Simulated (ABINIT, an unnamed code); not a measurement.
# InP (F-43m): elastic constants by linear response, part 3 of 4

Wanted: the second derivatives of the energy of InP (F-43m) by strain, field and displacement.

ABINIT 10.8.3; DFT LDA, scalar-relativistic, plane waves, HGH norm-conserving pseudopotentials.

So far. Step 6 (Linear response at Γ): The acoustic modes at Γ come out as far as 0.6 cm⁻¹ from zero, where they should vanish, a small numerical error; the Born charges miss their sum rule by 0.0059 e, which is good. Step 7 (Zone-centre analysis): The rule moves no optical mode by more than 0.1 cm⁻¹. The relaxed cell has a = 5.727 Å (conventional setting).

The database entry behind the starting cell differs from later determinations by our own check (0.1 to 0.3 % short, probably kX units), so it need not match the best structure at ambient conditions.

### Step 8. Sum rules set otherwise (asr 0)

Without the rule the raw error of the acoustic modes shows.

anaddb.abi reads:

```
ddb_filepath "gamma_DDB"
output_file "anaddb.abo"
outdata_prefix "anaddb"
asr 0
chneut 0
enunit 2
eivec 1
nph1l 1
qph1l 0.0 0.0 0.0 1.0
dieflag 3
nph2l 3
qph2l 
    1.0 0.0 0.0 0.0
    0.0 0.0 1.0 0.0
    1.0 1.0 1.0 0.0
elaflag 3
instrflag 1
piezoflag 3
```

mrgddb.in reads:

```
gamma_DDB
merged
2
dfpt_gammao_DS2_DDB
gso_DDB
```

Launch:

```bash
$ mrgddb < mrgddb.in > mrgddb.log
$ OMP_NUM_THREADS=1 anaddb anaddb.abi > anaddb.log
```

anaddb.abo, the main output file:

```text
[banners, grids, parts of the stress and lines that vanish by symmetry left out]
-outvars_anaddb: echo values of input variables ----------------------

 Flags :
[...]
Dielectric Tensor and Effective Charges
[...]
Effective charge tensors after
[...]
Phonon wavevector (reduced coordinates) :  0.00000  0.00000  0.00000
 Phonon energies in Hartree :
[...]
Phonon energies in meV     :
-  7.994195E-02  7.994195E-02  7.994198E-02  3.862144E+01  3.862144E+01
-  3.862144E+01
 Phonon frequencies in cm-1    :
-  6.447753E-01  6.447753E-01  6.447756E-01  3.115029E+02  3.115029E+02
-  3.115029E+02
 Phonon frequencies in Thz     :
-  1.932988E-02  1.932988E-02  1.932988E-02  9.338622E+00  9.338622E+00
-  9.338622E+00
 Phonon energies in Kelvin  :
-  9.276878E-01  9.276879E-01  9.276882E-01  4.481832E+02  4.481832E+02
-  4.481832E+02
[...]
-  1  0.00000000E+00  0.00000000E+00 -1.93977921E-03
-     0.00000000E+00  0.00000000E+00  0.00000000E+00
-  2  0.00000000E+00  0.00000000E+00 -1.93974087E-03
-     0.00000000E+00  0.00000000E+00  0.00000000E+00
[...]
-  1  0.00000000E+00  1.93977921E-03  0.00000000E+00
-     0.00000000E+00  0.00000000E+00  0.00000000E+00
-  2  0.00000000E+00  1.93974087E-03  0.00000000E+00
-     0.00000000E+00  0.00000000E+00  0.00000000E+00
[...]
-  1  1.93977921E-03  0.00000000E+00  0.00000000E+00
-     0.00000000E+00  0.00000000E+00  0.00000000E+00
-  2  1.93974087E-03  0.00000000E+00  0.00000000E+00
-     0.00000000E+00  0.00000000E+00  0.00000000E+00
[...]
-  1  0.00000000E+00  0.00000000E+00 -1.00746954E-03
-     0.00000000E+00  0.00000000E+00  0.00000000E+00
-  2 -1.53302612E-07 -1.48992230E-07  3.73477199E-03
-     0.00000000E+00  0.00000000E+00  0.00000000E+00
[...]
-  1  0.00000000E+00  1.00746954E-03  0.00000000E+00
-     0.00000000E+00  0.00000000E+00  0.00000000E+00
-  2  0.00000000E+00 -3.73477200E-03 -1.48994048E-07
-     0.00000000E+00  0.00000000E+00  0.00000000E+00
[...]
-  1  1.00746954E-03  0.00000000E+00  0.00000000E+00
-     0.00000000E+00  0.00000000E+00  0.00000000E+00
-  2 -3.73477200E-03  0.00000000E+00 -1.53300845E-07
-     0.00000000E+00  0.00000000E+00  0.00000000E+00
[...]
-     1         -0.000000     0.000000     0.004119     0.004119
-     2         -0.000000    -0.004119     0.000000     0.004119
-     3         -0.004119     0.000000    -0.000000     0.004119
-     4          0.000119     0.000115    -2.892078     2.892078
-     5          0.000034     2.892078     0.000115     2.892078
-     6          2.892078    -0.000034     0.000119     2.892078
[...]
-   1     Real    0.0000E+00  0.0000E+00  1.2770E-10  0.0000E+00  0.0000E+00  0.0000E+00  1.2770E-10
[...]
-   2     Real    0.0000E+00  1.2770E-10  0.0000E+00  0.0000E+00  0.0000E+00  0.0000E+00  1.2770E-10
[...]
-   3     Real    1.2770E-10  0.0000E+00  0.0000E+00  0.0000E+00  0.0000E+00  0.0000E+00  1.2770E-10
[...]
-   4     Real    2.1087E-13  1.9918E-13  1.2516E-04  2.0495E-13 -5.1373E-09 -4.9929E-09  1.2516E-04
[...]
-   5     Real    1.7597E-14  1.2516E-04  1.9919E-13  1.4841E-09  5.9205E-14  4.9930E-09  1.2516E-04
[...]
-   6     Real    1.2516E-04  1.7602E-14  2.1087E-13 -1.4843E-09  5.1373E-09 -6.0924E-14  1.2516E-04
[...]
Phonon at Gamma, with non-analyticity in the
[...]
Phonon energies in Hartree :
[...]
Phonon energies in meV     :
-  7.994195E-02  7.994195E-02  8.184797E-02  3.862144E+01  3.862144E+01
-  4.325107E+01
 Phonon frequencies in cm-1    :
-  6.447753E-01  6.447753E-01  6.601484E-01  3.115029E+02  3.115029E+02
-  3.488434E+02
 Phonon frequencies in Thz     :
-  1.932988E-02  1.932988E-02  1.979075E-02  9.338622E+00  9.338622E+00
-  1.045806E+01
 Phonon energies in Kelvin  :
-  9.276878E-01  9.276879E-01  9.498062E-01  4.481832E+02  4.481832E+02
-  5.019078E+02
[...]
-  1  0.00000000E+00  0.00000000E+00  1.93977921E-03
-     0.00000000E+00  0.00000000E+00  0.00000000E+00
-  2  0.00000000E+00  0.00000000E+00  1.93974087E-03
-     0.00000000E+00  0.00000000E+00  0.00000000E+00
[...]
Phonon at Gamma, with non-analyticity in the
[...]
Phonon energies in Hartree :
[...]
Phonon energies in meV     :
-  7.994195E-02  7.994198E-02  8.184794E-02  3.862144E+01  3.862144E+01
-  4.325107E+01
 Phonon frequencies in cm-1    :
-  6.447753E-01  6.447756E-01  6.601481E-01  3.115029E+02  3.115029E+02
-  3.488434E+02
 Phonon frequencies in Thz     :
-  1.932988E-02  1.932988E-02  1.979074E-02  9.338622E+00  9.338622E+00
-  1.045806E+01
 Phonon energies in Kelvin  :
-  9.276879E-01  9.276882E-01  9.498058E-01  4.481832E+02  4.481832E+02
-  5.019078E+02
[...]
Phonon at Gamma, with non-analyticity in the
[...]
Phonon energies in Hartree :
[...]
Phonon energies in meV     :
-  7.994195E-02  7.994197E-02  8.184795E-02  3.862144E+01  3.862144E+01
-  4.325107E+01
 Phonon frequencies in cm-1    :
-  6.447753E-01  6.447755E-01  6.601482E-01  3.115029E+02  3.115029E+02
-  3.488434E+02
 Phonon frequencies in Thz     :
-  1.932988E-02  1.932988E-02  1.979075E-02  9.338622E+00  9.338622E+00
-  1.045806E+01
 Phonon energies in Kelvin  :
-  9.276878E-01  9.276880E-01  9.498060E-01  4.481832E+02  4.481832E+02
-  5.019078E+02
[...]
-  1  1.57217625E-03 -9.52080756E-04 -6.20118928E-04
-     0.00000000E+00  0.00000000E+00  0.00000000E+00
-  2  1.57214518E-03 -9.52061934E-04 -6.20106667E-04
-     0.00000000E+00  0.00000000E+00  0.00000000E+00
[...]
-  1  1.12006255E-03  1.12004780E-03  1.12004288E-03
-     0.00000000E+00  0.00000000E+00  0.00000000E+00
-  2  1.11948004E-03  1.11946529E-03  1.11946037E-03
-     0.00000000E+00  0.00000000E+00  0.00000000E+00
[...]
-  1  1.41204904E-04  6.31211853E-04 -7.72416757E-04
-     0.00000000E+00  0.00000000E+00  0.00000000E+00
-  2 -5.23458129E-04 -2.33995397E-03  2.86341210E-03
-     0.00000000E+00  0.00000000E+00  0.00000000E+00
[...]
-  1  8.10385356E-04 -5.27479712E-04 -2.82905644E-04
-     0.00000000E+00  0.00000000E+00  0.00000000E+00
-  2 -3.00416481E-03  1.95541044E-03  1.04875437E-03
-     0.00000000E+00  0.00000000E+00  0.00000000E+00
[...]
Direction                     Dielectric constant
[...]
Increase cutoff energy or k-points sampling.
[...]
increase cutoff energy or k-points sampling.
[...]
Elastic Tensor (clamped ion) (unit:10^2GP):
[...]
Elastic Tensor (relaxed ion) (unit:10^2GP):
[...]
Calculation of the tensor related to piezoelectric effetc
[...]
Proper piezoelectric constants (clamped ion) (unit:c/m^2)
[...]
Increase cutoff energy or k-points sampling.
[...]
Proper piezoelectric constants (relaxed ion) (unit:c/m^2)
[...]
0.00000000      0.00004683      0.00000000
      0.00000000      0.00000000      0.00004687
-
```

Read from the output:

| Property | Result |
| --- | --- |
| mean static dielectric constant | 12.16 |

Zone-centre frequencies as printed; negative means imaginary. Modes:

```tsv
mode	frequency (cm⁻¹)
1	0.64
2	0.64
3	0.64
4	311.5
5	311.5
6	311.5
```

The elastic and piezoelectric tensors in this log are not taken as results: a check by finite strains did not confirm the stiffness within 3 %.

(Part 3 of 4 ends here.)

[Host names and launcher messages were left out of these logs when they were recorded.]

[Logs are printed without paths, hosts, clocks, repeated set-up lines and the standing remarks that a program may print on its own settings, such as how far it seeks lower states.]

[Hosts, paths, dates, database ids (printed as entryN), source tags and the programs' standing remarks are cut or masked in the printed files.]
